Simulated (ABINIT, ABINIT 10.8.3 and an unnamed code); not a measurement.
**Do two plane-wave codes agree on MgH2 (P4_2/mnm)?**

Aim: repeat a many-body step on MgH2 (P4_2/mnm) in a second program.

Calculated with ABINIT 10.8.3 and the unnamed code; PBE and many-body steps on it, plane waves.

## Step 1: The structure

The structure is tetragonal, space group P4_2/mnm (No. 136). Conventional cell: a = 4.517 Å, b = 4.517 Å, c = 3.020 Å, α = 90.00°, β = 90.00°, γ = 90.00°. Nearest to Mg lie 6 H at 1.95 Å. H has 3 Mg at 1.95 Å nearest. Farther neighbours are not listed.

Coordinates:

```cif
data_structure
_symmetry_space_group_name_H-M 'P 1'
_symmetry_Int_Tables_number 1
_cell_length_a 4.5168
_cell_length_b 4.5168
_cell_length_c 3.0205
_cell_angle_alpha 90.000
_cell_angle_beta 90.000
_cell_angle_gamma 90.000
_cell_volume 61.62
loop_
_atom_site_label
_atom_site_type_symbol
_atom_site_fract_x
_atom_site_fract_y
_atom_site_fract_z
_atom_site_occupancy
Mg1 Mg 0.00000 0.00000 0.00000 1
Mg2 Mg 0.50000 0.50000 0.50000 1
H3 H 0.30600 0.30600 0.00000 1
H4 H 0.19400 0.80600 0.50000 1
H5 H 0.69400 0.69400 0.00000 1
H6 H 0.80600 0.19400 0.50000 1
```

The cell and positions come from the Crystallography Open Database and are kept as given unless a step says otherwise.

## Step 2: Empty states on the mesh, 4×4×4 mesh, 415 bands

This step: ABINIT 10.8.3; DFT, PBE, plane waves, norm-conserving pseudopotentials.

The sums over transitions need many empty states on a uniform mesh; this step solves for them.

The input, run.abi:

```
acell 3*1.0 Angstrom
rprim 
  4.516800000000 0.000000000000 0.000000000000
  0.000000000000 4.516800000000 0.000000000000
  0.000000000000 0.000000000000 3.020500000000
ntypat 2
znucl 12 1
natom 6
typat 1 1 2 2 2 2
xred 
  0.000000000000 0.000000000000 0.000000000000
  0.500000000000 0.500000000000 0.500000000000
  0.306000000000 0.306000000000 0.000000000000
  0.194000000000 0.806000000000 0.500000000000
  0.694000000000 0.694000000000 0.000000000000
  0.806000000000 0.194000000000 0.500000000000
pp_dirpath "pseudos"
pseudos "Mg.upf, H.upf"
ecut 38
ngkpt 4 4 4
nshiftk 1
shiftk 0 0 0
kptopt 1
chksymbreak 0
irdden 1
istwfk *1
nband 415
prtvol 0
optdriver 6
gwr_task "HDIAGO"
paral_kgb 0
occopt 1
indata_prefix "in"
outdata_prefix "out"
tmpdata_prefix "tmp"
```

Command:

```
> OMP_NUM_THREADS=1 mpirun -n 8 abinit run.abi > log
```

Output:

```text
.Version 10.8.3 of ABINIT. v10.8.2 released Aug 2026.

 Symmetries : space group P4_2/m n m (#136); Bravais tP (primitive tetrag.)
[... echo of the input left out ...]
== DATASET  1 ==================================================================
-   mpi_nproc: 8, omp_nthreads: 1 (-1 if OMP is not activated)

--- !DatasetInfo
iteration_state: {dtset: 1, }
dimensions: {natom: 6, nkpt: 18, mband: 415, nsppol: 1, nspinor: 1, nspden: 1, mpw: 4696, }
cutoff_energies: {ecut:  38.0, pawecutdg:  -1.0, }
[...]
Indirect band gap semiconductor
 Fundamental gap:     3.895 (eV)
   VBM:     0.402 (eV) at k: [ 2.5000E-01,  0.0000E+00,  0.0000E+00]
   CBM:     4.297 (eV) at k: [ 5.0000E-01,  5.0000E-01,  5.0000E-01]
 Direct gap:         4.666 (eV) at k: [ 2.5000E-01,  2.5000E-01,  5.0000E-01]

== END DATASET(S) ==============================================================
================================================================================

 -outvars: echo values of variables after computation  --------
           etotal      0.0000000000E+00
            nband         415
             nkpt          18
          spgroup         136
 [... the other variables as echoed above ...]

 Calculation completed.
```

The job ended after 3.3 min (8 MPI ranks of Arm Neoverse V1, shared host; peak memory 9.8 GiB).

This step gave:

| Property | Result |
| --- | --- |
| gap | 3.895 eV |
| k of the valence top | 0.25, 0, 0 |
| k of the conduction bottom | 0.5, 0.5, 0.5 |
| least direct gap | 4.666 eV |
| k points computed | 18 |
| lowest point of the top converged band, above the valence top | 191.7578 eV |

On this mesh the gap is 3.895 eV.

The density comes from a self-consistent run that is not shown.

## Step 3: Screening, 4×4×4 mesh, 173 bands, screening to 176.9 eV

The RPA dielectric matrix is built and inverted for each q.

This step: RPA screening on PBE, plane waves, norm-conserving pseudopotentials.

run.abi: that of step 2 with these lines changed.

```diff
@@ -24,10 +24,11 @@
 chksymbreak 0
-irdden 1
 istwfk *1
-nband 415
-prtvol 0
-optdriver 6
-gwr_task "HDIAGO"
-paral_kgb 0
 occopt 1
+irdwfk 1
+optdriver 3
+nband 173
+ecuteps 6.5
+inclvkb 2
+awtr 1
+symchi 1
 indata_prefix "in"
```

Output:

```text
.Version 10.8.3 of ABINIT. v10.8.2 released Aug 2026.

 Symmetries : space group P4_2/m n m (#136); Bravais tP (primitive tetrag.)
[... echo of the input left out ...]
== DATASET  1 ==================================================================
-   mpi_nproc: 8, omp_nthreads: 1 (-1 if OMP is not activated)

--- !DatasetInfo
iteration_state: {dtset: 1, }
dimensions: {natom: 6, nkpt: 18, mband: 173, nsppol: 1, nspinor: 1, nspden: 1, mpw: 4696, }
cutoff_energies: {ecut:  38.0, pawecutdg:  -1.0, }
electrons: {nelect:   2.40000000E+01, charge:   0.00000000E+00, occopt:   1.00000000E+00, tsmear:   1.00000000E-02, }

 SCREENING: Calculation of the susceptibility and dielectric matrices

 Based on a program developped by R.W. Godby, V. Olevano, G. Onida, and L. Reining.
 Incorporated in ABINIT by V. Olevano, G.-M. Rignanese, and M. Torrent.
.Using double precision arithmetic ; gwpc =  8

[... cell and pseudopotentials left out ...]
--------------------------------------------------------------------------------

 ==== K-mesh for the wavefunctions ====
 Number of points in the irreducible wedge :    18
[... list of points left out ...]
 Together with 16 symmetry operations and time-reversal symmetry
 yields    64 points in the full Brillouin Zone.

 ==== Q-mesh for the screening function ====
 Number of points in the irreducible wedge :    18
[... list of points left out ...]
 Together with 16 symmetry operations and time-reversal symmetry
 yields    64 points in the full Brillouin Zone.

 setmesh: FFT mesh size selected  =    36x   36x   24
          total number of points  =        31104

 vcoul_init : cutoff-mode = AUXILIARY_FUNCTION
 q-points for optical limit:   1
     1)      0.000010    0.000020    0.000030

- screening: taking advantage of time-reversal symmetry
- Maximum band index for partially occupied states nbvw = 12
- Remaining bands to be divided among processors   nbcw = 161
- Number of bands treated by each node ~20

 Number of electrons calculated from density =   24.0000; Expected =   24.0000
 average of density, n =  0.057713
 r_s =    1.6053
 omega_plasma =   23.1736 [eV]

 calculating chi0 at frequencies [eV] :
  1    0.000000E+00    0.000000E+00
  2    0.000000E+00    2.317355E+01

--------------------------------------------------------------------------------
  q-point number  1        q = ( 0.000000, 0.000000, 0.000000) [r.l.u.]
--------------------------------------------------------------------------------
[... chi0 elements left out ...]
 For q-point:  0.000010 0.000020 0.000030
  dielectric constant =   3.6619
  dielectric constant without local fields =   4.0598

  Average fulfillment of the sum rule on Im[epsilon] for q-point    1 :     66.91  [%]
[... wings left out ...]
  q-point number  2        q = ( 0.250000, 0.000000, 0.000000) [r.l.u.]
--------------------------------------------------------------------------------
[... chi0 elements left out ...]
  Average fulfillment of the sum rule on Im[epsilon] for q-point    2 :     73.54  [%]

 [... 16 further q-points ...]
```

Run time: 2 min. Hardware: 8 MPI ranks; peak memory 3.2 GiB.

Numbers from this step:

```yaml
eps_infinity_with_local_fields_on_this_mesh_along_the_program_s_q_direction: 3.662
the_same_without_local_fields: 4.060
plasma_frequency: 23.17 eV
plane_waves_in_the_screening_matrix: 315
```

Local fields lower ε∞ by 10 %. On a Γ-centred mesh this coarse the value itself is usually too large, while a short band sum pulls it down.

## Step 4: ABINIT, norm-conserving, Godby-Needs plasmon pole

The self-energy is evaluated for the states that the input lists, and the levels follow from it, in one-shot runs by the linearised quasiparticle equation.

This step: G0W0 on PBE, plane waves, norm-conserving pseudopotentials.

run.abi: that of step 3 with these lines changed.

```diff
@@ -27,8 +27,21 @@
 irdwfk 1
-optdriver 3
+optdriver 4
 nband 173
+gwcalctyp 0
+ecutsigx 38
+symsigma 1
+nkptgw 4
+kptgw 
+  0.2500000000 0.0000000000 0.0000000000
+  0.5000000000 0.5000000000 0.5000000000
+  0.2500000000 0.2500000000 0.5000000000
+  0.0000000000 0.0000000000 0.0000000000
+bdgw 
+  11 14
+  11 14
+  11 14
+  10 14
 ecuteps 6.5
-inclvkb 2
-awtr 1
-symchi 1
+irdscr 1
+ppmodel 1
 indata_prefix "in"
```

Output:

```text
.Version 10.8.3 of ABINIT. v10.8.2 released Aug 2026.

 Symmetries : space group P4_2/m n m (#136); Bravais tP (primitive tetrag.)
[... echo of the input left out ...]
== DATASET  1 ==================================================================
-   mpi_nproc: 8, omp_nthreads: 1 (-1 if OMP is not activated)

--- !DatasetInfo
iteration_state: {dtset: 1, }
dimensions: {natom: 6, nkpt: 18, mband: 173, nsppol: 1, nspinor: 1, nspden: 1, mpw: 4696, }
cutoff_energies: {ecut:  38.0, pawecutdg:  -1.0, }
electrons: {nelect:   2.40000000E+01, charge:   0.00000000E+00, occopt:   1.00000000E+00, tsmear:   1.00000000E-02, }

 SIGMA: Calculation of the GW corrections

 Based on a program developped by R.W. Godby, V. Olevano, G. Onida, and L. Reining.
 Incorporated in ABINIT by V. Olevano, G.-M. Rignanese, and M. Torrent.
.Using double precision arithmetic ; gwpc =  8

[... cell and pseudopotentials left out ...]
--------------------------------------------------------------------------------

 ==== K-mesh for the wavefunctions ====
 Number of points in the irreducible wedge :    18
[... list of points left out ...]
 Together with 16 symmetry operations and time-reversal symmetry
 yields    64 points in the full Brillouin Zone.

 ==== Q-mesh for screening function ====
 Number of points in the irreducible wedge :    18
[... list of points left out ...]
 Together with 16 symmetry operations and time-reversal symmetry
 yields    64 points in the full Brillouin Zone.

 vcoul_init : cutoff-mode = AUXILIARY_FUNCTION
 q-points for optical limit:   1
     1)      0.000010    0.000020    0.000030
 setmesh: FFT mesh size selected  =    48x   48x   32
          total number of points  =        73728

 Number of electrons calculated from density =   24.0000; Expected =   24.0000
 average of density, n =  0.057713
 r_s =    1.6053
 omega_plasma =   23.1736 [eV]

 === KS Band Gaps ===
  >>>> For spin  1
   Minimum direct gap =   4.6658 [eV], located at k-point      :   0.2500  0.2500  0.5000
   Fundamental gap    =   3.8953 [eV], Top of valence bands at :   0.2500  0.0000  0.0000
                                       Bottom of conduction at :   0.5000  0.5000  0.5000
 SIGMA fundamental parameters:
 PLASMON POLE MODEL  1
 number of plane-waves for SigmaX                 4651
 number of plane-waves for SigmaC and W            315
 number of plane-waves for wavefunctions          4651
 number of bands                                   173
 number of independent spin polarizations            1
 number of spinorial components                      1
 number of k-points in IBZ                          18
 number of q-points in IBZ                          18
 number of symmetry operations                      16
 number of k-points in BZ                           64
 number of q-points in BZ                           64
 number of frequencies for dSigma/dE                 9
 frequency step for dSigma/dE [eV]                0.25
 number of omega for Sigma on real axis              0
 max omega for Sigma on real axis  [eV]           0.00
 zcut for avoiding poles [eV]                     0.10

 EPSILON^-1 parameters (SCR file):
 dimension of the eps^-1 matrix on file            315
 dimension of the eps^-1 matrix used               315
 number of plane-waves for wavefunctions          4651
 number of bands                                   173
 number of q-points in IBZ                          18
 number of frequencies                               2
 number of real frequencies                          1
 number of imag frequencies                          1

 matrix elements of self-energy operator (all in [eV])

 Perturbative Calculation

--- !SelfEnergy_ee
iteration_state: {dtset: 1, }
kpoint     : [   0.250,    0.000,    0.000, ]
spin       : 1
KS_gap     :    4.798
QP_gap     :    6.766
Delta_QP_KS:    1.968
data: !SigmaeeData |
     Band     E0 <VxcDFT>   SigX SigC(E0)      Z dSigC/dE  Sig(E)    E-E0       E
       11  -0.710 -11.185 -15.060   1.995   0.774  -0.291 -12.641  -1.456  -2.166
       12   0.402 -11.630 -15.054   1.670   0.781  -0.280 -13.000  -1.370  -0.968
       13   5.200  -8.565  -4.388  -3.449   0.822  -0.216  -7.966   0.599   5.798
       14   6.926  -8.266  -3.848  -3.704   0.816  -0.226  -7.684   0.582   7.508

--- !SelfEnergy_ee
iteration_state: {dtset: 1, }
kpoint     : [   0.500,    0.500,    0.500, ]
spin       : 1
KS_gap     :    4.769
QP_gap     :    6.907
Delta_QP_KS:    2.138
data: !SigmaeeData |
     Band     E0 <VxcDFT>   SigX SigC(E0)      Z dSigC/dE  Sig(E)    E-E0       E
       11  -0.472 -11.049 -14.865   1.927   0.776  -0.288 -12.516  -1.467  -1.939
       12  -0.472 -11.049 -14.865   1.927   0.776  -0.288 -12.516  -1.467  -1.939
[...]
--- !SelfEnergy_ee
iteration_state: {dtset: 1, }
kpoint     : [   0.250,    0.250,    0.500, ]
spin       : 1
KS_gap     :    4.666
QP_gap     :    6.748
Delta_QP_KS:    2.083
data: !SigmaeeData |
     Band     E0 <VxcDFT>   SigX SigC(E0)      Z dSigC/dE  Sig(E)    E-E0       E
[...]
--- !SelfEnergy_ee
iteration_state: {dtset: 1, }
kpoint     : [   0.000,    0.000,    0.000, ]
spin       : 1
KS_gap     :    5.246
QP_gap     :    6.963
Delta_QP_KS:    1.717
data: !SigmaeeData |
     Band     E0 <VxcDFT>   SigX SigC(E0)      Z dSigC/dE  Sig(E)    E-E0       E
[...]
12  -0.039 -11.484 -14.821   1.648   0.779  -0.283 -12.800  -1.316  -1.355
       13   5.207  -6.816  -2.910  -3.423   0.829  -0.206  -6.416   0.400   5.608
       14   5.547  -9.978  -5.729  -3.434   0.814  -0.229  -9.315   0.662   6.210

== END DATASET(S) ==============================================================
================================================================================

 -outvars: echo values of variables after computation  --------
           etotal      0.0000000000E+00
            nband         173
             nkpt          18
          spgroup         136
 [... the other variables as echoed above ...]

 Calculation completed.
```

The job ended after 48 s (8 MPI ranks; peak memory 3.2 GiB; 6.4 min of CPU time).

This step gave:

| Item | Value |
| --- | --- |
| G0W0 gap on the mesh | 5.936 eV |
| starting gap on the mesh | 3.895 eV |
| k of the valence top | 0.25, 0, 0 |
| k of the conduction bottom | 0.5, 0.5, 0.5 |
| Z at the valence top | 0.781 |
| Z at the conduction bottom | 0.821 |
| least direct G0W0 gap on the computed points | 6.748 eV |

The gap on the mesh goes from 3.90 eV to 5.94 eV, a correction of +2.04 eV.

## Step 5: Screening, 4×4×4 mesh, 173 bands, screening to 176.9 eV

This step: RPA screening on PBE, plane waves, norm-conserving pseudopotentials.

run.abi: that of step 4 with these lines changed.

```diff
@@ -27,21 +27,14 @@
 irdwfk 1
-optdriver 4
+optdriver 3
 nband 173
-gwcalctyp 0
-ecutsigx 38
-symsigma 1
-nkptgw 4
-kptgw 
-  0.2500000000 0.0000000000 0.0000000000
-  0.5000000000 0.5000000000 0.5000000000
-  0.2500000000 0.2500000000 0.5000000000
-  0.0000000000 0.0000000000 0.0000000000
-bdgw 
-  11 14
-  11 14
-  11 14
-  10 14
 ecuteps 6.5
-irdscr 1
-ppmodel 1
+inclvkb 2
+awtr 1
+symchi 1
+gwcalctyp 2
+nfreqre 16
+freqremax 40 eV
+nfreqim 8
+spmeth 1
+nomegasf 120
 indata_prefix "in"
```

Output:

```text
.Version 10.8.3 of ABINIT. v10.8.2 released Aug 2026.

 Symmetries : space group P4_2/m n m (#136); Bravais tP (primitive tetrag.)
[... echo of the input left out ...]
== DATASET  1 ==================================================================
-   mpi_nproc: 8, omp_nthreads: 1 (-1 if OMP is not activated)

--- !DatasetInfo
iteration_state: {dtset: 1, }
dimensions: {natom: 6, nkpt: 18, mband: 173, nsppol: 1, nspinor: 1, nspden: 1, mpw: 4696, }
cutoff_energies: {ecut:  38.0, pawecutdg:  -1.0, }
electrons: {nelect:   2.40000000E+01, charge:   0.00000000E+00, occopt:   1.00000000E+00, tsmear:   1.00000000E-02, }

 SCREENING: Calculation of the susceptibility and dielectric matrices

 Based on a program developped by R.W. Godby, V. Olevano, G. Onida, and L. Reining.
 Incorporated in ABINIT by V. Olevano, G.-M. Rignanese, and M. Torrent.
.Using double precision arithmetic ; gwpc =  8

[... cell and pseudopotentials left out ...]
--------------------------------------------------------------------------------

 ==== K-mesh for the wavefunctions ====
 Number of points in the irreducible wedge :    18
[... list of points left out ...]
 Together with 16 symmetry operations and time-reversal symmetry
 yields    64 points in the full Brillouin Zone.

 ==== Q-mesh for the screening function ====
 Number of points in the irreducible wedge :    18
[... list of points left out ...]
 Together with 16 symmetry operations and time-reversal symmetry
 yields    64 points in the full Brillouin Zone.

 setmesh: FFT mesh size selected  =    36x   36x   24
          total number of points  =        31104

 vcoul_init : cutoff-mode = AUXILIARY_FUNCTION
 q-points for optical limit:   1
     1)      0.000010    0.000020    0.000030

- screening: taking advantage of time-reversal symmetry
- Maximum band index for partially occupied states nbvw = 12
- Remaining bands to be divided among processors   nbcw = 161
- Number of bands treated by each node ~20

 Number of electrons calculated from density =   24.0000; Expected =   24.0000
 average of density, n =  0.057713
 r_s =    1.6053
 omega_plasma =   23.1736 [eV]

 calculating chi0 at frequencies [eV] :
  1    0.000000E+00    0.000000E+00
  2    2.666667E+00    0.000000E+00
  3    5.333333E+00    0.000000E+00
[...]
23    0.000000E+00    5.901901E+01
 24    0.000000E+00    8.309941E+01

--------------------------------------------------------------------------------
  q-point number  1        q = ( 0.000000, 0.000000, 0.000000) [r.l.u.]
--------------------------------------------------------------------------------
[... chi0 elements left out ...]
  [... further frequencies ...]

 No. of calculated frequencies >  15, stop printing
 For q-point:  0.000010 0.000020 0.000030
  dielectric constant =   3.7077
  dielectric constant without local fields =   4.1162

  Average fulfillment of the sum rule on Im[epsilon] for q-point    1 :     66.92  [%]
[... wings left out ...]
  q-point number  2        q = ( 0.250000, 0.000000, 0.000000) [r.l.u.]
--------------------------------------------------------------------------------
[... chi0 elements left out ...]
  [... further frequencies ...]

 No. of calculated frequencies >  15, stop printing
  Average fulfillment of the sum rule on Im[epsilon] for q-point    2 :     73.54  [%]

 [... 16 further q-points ...]
```

Run time: 3.6 min. Hardware: 8 MPI ranks; peak memory 4.3 GiB.

This step gave:

| Item | Value |
| --- | --- |
| ε∞ with local fields, on this mesh, along the program's q direction | 3.708 |
| the same without local fields | 4.116 |
| plasma frequency | 23.17 eV |
| plane waves in the screening matrix | 315 |

(Continued in part 2 of 2.)

[Paths, hosts, dates, memory and timing lines, banners, echoed tables and standing remarks are left out of the program output.]

[Logs are printed without paths, hosts, clocks, repeated set-up lines and the standing remarks that a program may print on its own settings, such as how far it seeks lower states.]

[Runs of the session that timed out or met a known fault of the program may be left out.]

[Hosts, paths, dates, database ids (printed as entryN), source tags and the programs' standing remarks are cut or masked in the printed files.]

[G0W0 gaps are taken among the corrected bands and points alone; a level outside them can change the order at an edge.]

[Where the unnamed code stands beside ABINIT at settings called matched, ABINIT's density can come from a denser mesh and the files from another edition; pairs whose starting gaps differed by over 0.03 eV were left out, so agreement reads better than it is.]
